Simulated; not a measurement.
# Angle-resolved view of trilayer T-NiO2

Aim: the bands that angle-resolved photoemission would see on trilayer T-NiO2, and the vacuum level.

Method: DFT, PBEsol+U, plane-wave PAW, default files, scalar-relativistic, in the first sound run; inputs show where later runs differ.

## (1) The structure

Symmetry: P-3m1, No. 164, trigonal system. Conventional cell: a = 2.799 Å, b = 2.799 Å, c = 4.618 Å, α = 90.00°, β = 90.00°, γ = 120.00°. Nearest to Ni lie 6 O at 1.88 Å. O has 3 Ni at 1.88 Å nearest. Farther neighbours and most contacts between anions are not listed.

As a file:

```cif
data_structure
_symmetry_space_group_name_H-M 'P 1'
_symmetry_Int_Tables_number 1
_cell_length_a 2.7988
_cell_length_b 2.7988
_cell_length_c 4.6183
_cell_angle_alpha 90.000
_cell_angle_beta 90.000
_cell_angle_gamma 120.000
_cell_volume 31.33
loop_
_atom_site_label
_atom_site_type_symbol
_atom_site_fract_x
_atom_site_fract_y
_atom_site_fract_z
_atom_site_occupancy
Ni1 Ni 0.00000 0.00000 0.50000 1
O2 O 0.33333 0.66667 0.29396 1
O3 O 0.66667 0.33333 0.70604 1
```

## (2) The crystal that the slab is cut from

The crystal itself, as given and without relaxation, is the reference for what the surface changes.

Input file input.yaml:

```yaml
crystal:
  lattice:
    - [2.798781865, 0.0, 0.0]
    - [-1.3993909325, 2.4238161948, 0.0]
    - [0.0, 0.0, 4.618273]
  atoms:
    - { symbol: Ni, position: [0.0, 0.0, 0.5], spin: 1.0 }
    - { symbol: O, position: [0.3333333333, 0.6666666667, 0.293961] }
    - { symbol: O, position: [0.6666666667, 0.3333333333, 0.706039] }
magnetization:
  spin_polarized: true
kpoints:
  mp_grid: { grid: [12, 12, 6] }
scf:
  occupations: { method: fermi_dirac, width: 0.02 }
  n_extra_bands: 4
hamiltonian:
  xc: pbesol
  pseudopotentials: { kind: paw }
  hubbard: [{ species: Ni, l: d, u_eff: 6.2 }]
output:
  forces: true
  stress: true
```

Run with:

```
$ dft run input.yaml --threads 8 --pin off --max-ram 20480MiB --backend cpu --events-out ev --progress --plain --runs-dir out
```

Numbers of over 12 decimals in the logs are rounded to 6 here.

Output:

```text
Warning: the band count 19 (scf.n_extra_bands) hosts the net moment |M| = 1.0000 μB (N_el = 30) but caps the reachable moment at 2·n_bands − N_el = 8.0000 μB, below the 20 bands that the automatic rule leaves for it — a moment growing past the seed, or the majority channel's smearing tail, pins there with fewer empty majority states than that count leaves; raise or omit scf.n_extra_bands unless the cap is intended
Ni: projections on atomic orbitals take those of the free atom [Ne] 3s2 3p6 3d8 4s2, of charge +0.00 (hamiltonian.pseudopotentials.projection_atoms); the dataset's partial waves leave at most 1.6e-6 of an orbital's norm unspanned inside its sphere
O: projections on atomic orbitals take those of the free atom [He] 2s2 2p4, of charge +0.00 (hamiltonian.pseudopotentials.projection_atoms); the dataset's partial waves leave at most 1.9e-8 of an orbital's norm unspanned inside its sphere
scf.n_extra_bands = 4 over 15 filled bands (N_el = 30.0): the run solves 19 bands
Engine: dft, aarch64-unknown-linux-gnu
Pseudopotentials: kind: paw
Pseudopotential: Ni, paw, valence charge 18, recommended cutoff 420 eV (normal), Ni.paw
Pseudopotential: O, paw, valence charge 6, recommended cutoff 420 eV (normal), O.paw
Functional definition: PBEsol
  exchange = pbesol_x
  correlation = pbesol_c
Crystal: 3 atoms, lattice volume = 31.329 Å³
Basis set: ecut = 420 eV, 603 PW (Γ), exchange–correlation on 40×40×64 points (8 copies of the dense FFT grid, shifted against one another)
Bands: 19, of which v1, the nominal top of the filled ones, is band 15 counted from 1 (14 counted from 0)
Symmetry: 12 space group operations
Space group: P-3m1 (ITA 164), of the structure as read, at distance tolerance 3.2e-5 Å
Magnetic group: BNS 164.85 (UNI 1315), of the structure as read, at distance tolerance 3.2e-5 Å
k-points: 100 of 864
Non-local potential: Ni, projectors of the file, l = 0: 3, l = 1: 2, l = 2: 3, l = 3: 1
Non-local potential: O, projectors of the file, l = 0: 2, l = 1: 2, l = 2: 1
PAW form: soft (Blöchl's): semilocal exchange-correlation on the pseudo side does not see the compensation charge
PAW frozen core: Ni, regenerated for the run's functional, and the local potential with it (the file was generated under x = pbe(κ = 0.804, μ = 0.219515), c = pbe(β = 0.066725))
PAW frozen core: O, regenerated for the run's functional, and the local potential with it (the file was generated under x = pbe(κ = 0.804, μ = 0.219515), c = pbe(β = 0.066725))
PAW one-centre angular grid: Ni, 590 points (default); XC on 64 Gauss nodes
PAW one-centre angular grid: O, 110 points (default); XC on 64 Gauss nodes
Initial density: superposition of atomic densities (chi_scale 0.1, normalization cell, long waves kept (reshape's long-wave potential 0.19 eV rms))
Starting moments: Σ|m| = 1 μB on 1 of 3 sites
Initial wavefunctions: pseudopotential atomic-orbital guess
Functional: x = pbesol(κ = 0.804, μ = 0.123457), c = pbesol(β = 0.046)
SCF iter   1: F=—  HF=-6925.697343 eV  |F-HF|=—  |Δ(HF+E_count)|=         —  Δρ=2.68e-1 (↑1.45e-1 ↓2.68e-1)  dr2=4.49e1  dr2_m=1.35e0  M=0.121 μB ∫|m|=0.193 μB  β_m=0.30  ethr=3.10e-3  ⟨swp⟩=5.6  Hψ=16605  notcnv=0
preconditioner: auto → none  [metal: Δε(μ)=0.006 eV  Ē_g=14.222 eV  σ=0.020 eV  W_gap=0.07  n_scr=8 (ndim 8)  ℏωp=31.1 eV  f_vac=0.147  D(μ)=1.57/eV (n_scr^D=22)  sad-step TF]
SCF iter   2: F=—  HF=-6920.156615 eV  |F-HF|=—  |Δ(HF+E_count)|=    5.54e0  Δρ=9.00e-2 (↑9.00e-2 ↓5.84e-2)  dr2=1.68e0  dr2_m=4.43e-1  M=0.000 μB ∫|m|=0.513 μB  β_m=0.30  ethr=3.10e-3  ⟨swp⟩=3.9  Hψ=10985  notcnv=0
SCF iter   3: F=—  HF=-6920.005049 eV  |F-HF|=—  |Δ(HF+E_count)|=   1.52e-1  Δρ=5.11e-2 (↑5.11e-2 ↓3.94e-2)  dr2=4.06e-1  dr2_m=2.32e-1  M=0.000 μB ∫|m|=0.497 μB  β_m=0.30  ethr=3.10e-3  ⟨swp⟩=2.9  Hψ=8432  notcnv=0
SCF iter   4: F=—  HF=-6920.187232 eV  |F-HF|=—  |Δ(HF+E_count)|=   1.82e-1  Δρ=2.43e-2 (↑2.43e-2 ↓2.27e-2)  dr2=3.38e-2  dr2_m=1.18e-1  M=0.000 μB ∫|m|=0.489 μB  β_m=0.30  ethr=1.35e-3  ⟨swp⟩=3.0  Hψ=8928  notcnv=0
SCF iter   5: F=—  HF=-6920.396845 eV  |F-HF|=—  |Δ(HF+E_count)|=   2.10e-1  Δρ=2.83e-2 (↑2.83e-2 ↓1.16e-2)  dr2=2.03e-1  dr2_m=6.46e-2  M=0.000 μB ∫|m|=0.479 μB  β_m=0.30  ethr=1.13e-4  ⟨swp⟩=2.2  Hψ=6965  notcnv=0
SCF iter   6: F=—  HF=-6920.489127 eV  |F-HF|=—  |Δ(HF+E_count)|=   9.23e-2  Δρ=1.51e-2 (↑8.26e-3 ↓1.51e-2)  dr2=2.63e-2  dr2_m=3.34e-2  M=0.000 μB ∫|m|=0.473 μB  β_m=0.30  ethr=1.13e-4  ⟨swp⟩=3.3  Hψ=8257  notcnv=0
Mixer restart at iter 6: flushing history
spin-set hold released at iteration 6 (site moments contracting): the magnetisation degrees of freedom join the quasi-Newton model from the next iteration; the mixer history was flushed
SCF iter   7: F=—  HF=-6920.543398 eV  |F-HF|=—  |Δ(HF+E_count)|=   5.43e-2  Δρ=2.06e-2 (↑2.06e-2 ↓8.92e-3)  dr2=1.69e-1  dr2_m=2.01e-2  M=0.000 μB ∫|m|=0.462 μB  β_m=0.35  ethr=8.76e-5  ⟨swp⟩=3.2  Hψ=8135  notcnv=0
SCF iter   8: F=—  HF=-6920.580801 eV  |F-HF|=—  |Δ(HF+E_count)|=   3.74e-2  Δρ=2.02e-2 (↑1.10e-2 ↓2.02e-2)  dr2=2.16e-1  dr2_m=1.02e-2  M=0.000 μB ∫|m|=0.457 μB  β_m=0.10  ethr=8.76e-5  ⟨swp⟩=3.1  Hψ=8502  notcnv=0
SCF iter   9: F=—  HF=-6920.568269 eV  |F-HF|=—  |Δ(HF+E_count)|=   1.25e-2  Δρ=5.13e-3 (↑4.12e-3 ↓5.13e-3)  dr2=5.38e-4  dr2_m=5.66e-3  M=-0.000 μB ∫|m|=0.449 μB  β_m=0.37  ethr=8.76e-5  ⟨swp⟩=2.8  Hψ=7747  notcnv=0
[...]
SCF iter  14: F=—  HF=-6920.584149 eV  |F-HF|=—  |Δ(HF+E_count)|=   7.43e-4  Δρ=3.86e-4 (↑3.85e-4 ↓3.86e-4)  dr2=1.37e-5  dr2_m=3.70e-5  M=0.000 μB ∫|m|=0.130 μB  β_m=0.85  ethr=8.21e-8  ⟨swp⟩=3.0  Hψ=9233  notcnv=0
SCF iter  15: F=—  HF=-6920.584469 eV  |F-HF|=—  |Δ(HF+E_count)|=   3.20e-4  Δρ=1.83e-4 (↑1.83e-4 ↓1.77e-4)  dr2=5.97e-6  dr2_m=7.29e-6  M=0.000 μB ∫|m|=0.022 μB  β_m=0.93  ethr=4.56e-8  ⟨swp⟩=3.1  Hψ=9893  notcnv=0
SCF iter  16: F=—  HF=-6920.584495 eV  |F-HF|=—  |Δ(HF+E_count)|=   2.63e-5  Δρ=8.36e-5 (↑8.36e-5 ↓4.68e-5)  dr2=6.61e-7  dr2_m=1.07e-6  M=0.000 μB ∫|m|=0.011 μB  β_m=0.96  ethr=1.99e-8  ⟨swp⟩=2.9  Hψ=8094  notcnv=0
SCF iter  17: F=—  HF=-6920.584502 eV  |F-HF|=—  |Δ(HF+E_count)|=   6.97e-6  Δρ=1.78e-4 (↑1.64e-4 ↓1.78e-4)  dr2=2.36e-5  dr2_m=1.16e-7  M=0.000 μB ∫|m|=0.003 μB  β_m=0.72  ethr=2.20e-9  ⟨swp⟩=2.6  Hψ=7654  notcnv=0  recentre
SCF iter  18: F=—  HF=-6920.584500 eV  |F-HF|=—  |Δ(HF+E_count)|=   2.40e-6  Δρ=4.88e-5 (↑4.88e-5 ↓4.26e-5)  dr2=2.02e-6  dr2_m=1.98e-8  M=0.000 μB ∫|m|=0.002 μB  β_m=0.64  ethr=2.20e-9  ⟨swp⟩=2.4  Hψ=7229  notcnv=0
iter 19 did not close the SCF: its close was put off for a magnetic moment that had not settled (scf_convergence_deferred on its scf_iter line)
SCF iter  19: F=-6920.584500 eV  HF=-6920.584500 eV  |F-HF|=4.97e-10  |Δ(HF+E_count)|=   1.29e-7  Δρ=2.52e-6 (↑2.52e-6 ↓2.02e-6)  dr2=1.51e-9  dr2_m=7.72e-10  M=0.000 μB ∫|m|=0.000 μB  β_m=0.67  ethr=3.33e-10  ⟨swp⟩=3.0  Hψ=15604  notcnv=0
iter 20 did not close the SCF: its close was put off for a magnetic moment that had not settled (scf_convergence_deferred on its scf_iter line)
SCF iter  20: F=-6920.584500 eV  HF=-6920.584500 eV  |F-HF|=2.95e-9  |Δ(HF+E_count)|=   1.73e-9  Δρ=2.23e-6 (↑1.74e-6 ↓2.23e-6)  dr2=3.52e-9  dr2_m=5.03e-11  M=0.000 μB ∫|m|=0.000 μB  β_m=0.67  ethr=5.03e-12  ⟨swp⟩=1.1  Hψ=10426  notcnv=0
SCF iter  21: F=-6920.584500 eV  HF=-6920.584500 eV  |F-HF|=3.27e-11  |Δ(HF+E_count)|=  2.47e-10  Δρ=3.19e-7 (↑3.07e-7 ↓3.19e-7)  dr2=6.05e-11  dr2_m=8.75e-12  M=0.000 μB ∫|m|=0.000 μB  ethr=5.03e-12  ⟨swp⟩=1.3  Hψ=10792  notcnv=0
SCF 1 converged in 21 iterations: F = -6920.584500 eV  dr2 = 6.05e-11
  greatest PAW one-centre occupation: 1.000 electrons in one spin orbital (limit 2), on the Ni atom at site 0 (counted from 0), in its partial waves of l = 1
WARN: the starting moments were not kept: the SCF closed with an absolute magnetisation of 4.5e-5 μB, where they sum to 1 μB in size (1 site). That is at most 0.1 of that sum. Measured as dr2_m measures the in/out step, that magnetisation stands 1.8e-9 eV from none, at or under the dr2_threshold of 1.0e-7 eV: it is no larger than a step whose dr2_m would equal this threshold. The system may hold no moment; this SCF s [...]
SCF converged after 21 iterations
Magnetization: 0.0000 μB (15.0000 up, 15.0000 down)
Absolute magnetization: 0.0000 μB (∫|ρ↑−ρ↓|, with the PAW one-centre terms)
Spin contamination: 0.0000 ħ² per cell (⟨S²⟩ above its minimum at these occupations)
Per-site moments (μB) at R_I (Å): [(2.1634544632498856e-5, 0.773533), (-9.711931886682138e-6, 0.773533), (-9.71193188672033e-6, 0.773533)]
Free energy (F): -6920.584500 eV
Harris-Foulkes:  -6920.584500 eV  (|F-HF|=3.27e-11)
Internal energy: -6920.584500 eV  (E = F + TS)
E sigma→0 (E₀):  -6920.584500 eV
Fermi energy:    7.337373 eV
--- Per-component energies (eV) ---
  E_band       = -519.182742
  E_kinetic    = 622.852975
  E_local      = -6062.556854  (includes V_loc(G=0)·N_el)
  E_nonlocal   = 725.492096
  E_hartree    = 2542.060453
  E_xc         = -228.389329
  E_vxc        = -293.899400  (∫ρ·V_xc dr)
  E_hubbard    = 3.170855  (on-site DFT+U / exact-exchange correction)
  E_vhub       = -19.101950  (the Hubbard potential's part of the band-sum identity)
  E_paw        = -1889.152678  (= ΣΔE_a)
  E_vpaw       = -576.094768  (= ΣTr[D̂ρ^β])
  E_aug_tail   = 0.004691  (compensation charges beyond the density's cutoff)
  E_ewald      = -2634.334574
  E_core_change = 0.267865  (= ΣΔE_core)
  E_smearing   = -0.000000  (= −TS)
  E_closure    = 0.000000  (closes the sum)
  Σ components = -6920.584500   (vs F -6920.584500, Δ=0.00e0)
--- Forces (eV/Å), atoms counted from 1 ---
  atom   1  Ni     0.00000000     0.00000000     0.00000000
  atom   2  O      0.00000000     0.00000000     0.27678475
  atom   3  O      0.00000000     0.00000000    -0.27678475
  max |Σ_I F_I| component: 1.85e-17 eV/Å
--- Stress (GPa, compression-positive) ---
       -4.465045       0.000000      -0.000000
        0.000000      -4.465045       0.000000
        0.000000       0.000000      -2.125936
  P = ⅓ Tr σ = -3.6853 GPa (-36.853 kbar)
Occupation matrices written to <dir>
```

It took 3.5 s on 8 threads of Arm Neoverse V1, shared host; peak memory 0.43 GiB; 20 s of CPU time.

This step gave:

| Quantity | Value |
| --- | --- |
| free energy | -6920.5845 eV |
| Fermi energy | 7.337 eV |
| gap by band count | 1.394 eV |
| symmetry operations | 12 |
| pressure | -3.685 GPa |

At this lattice the functional leaves a pressure of -3.7 GPa, which narrows the bands against the functional's own equilibrium. The starting moments died away, so the state found is non-magnetic.

(Part 1 of 5 ends here.)

[Logs are printed without paths, hosts, clocks, repeated set-up lines and the standing remarks that a program may print on its own settings, such as how far it seeks lower states.]

[Hosts, paths, dates, database ids (printed as entryN), source tags and the programs' standing remarks are cut or masked in the printed files.]

[Maps of the electrostatic potential energy from the program leave out the sawtooth potential of an applied field or a dipole correction, so their vacuum need not be flat; work functions include it.]
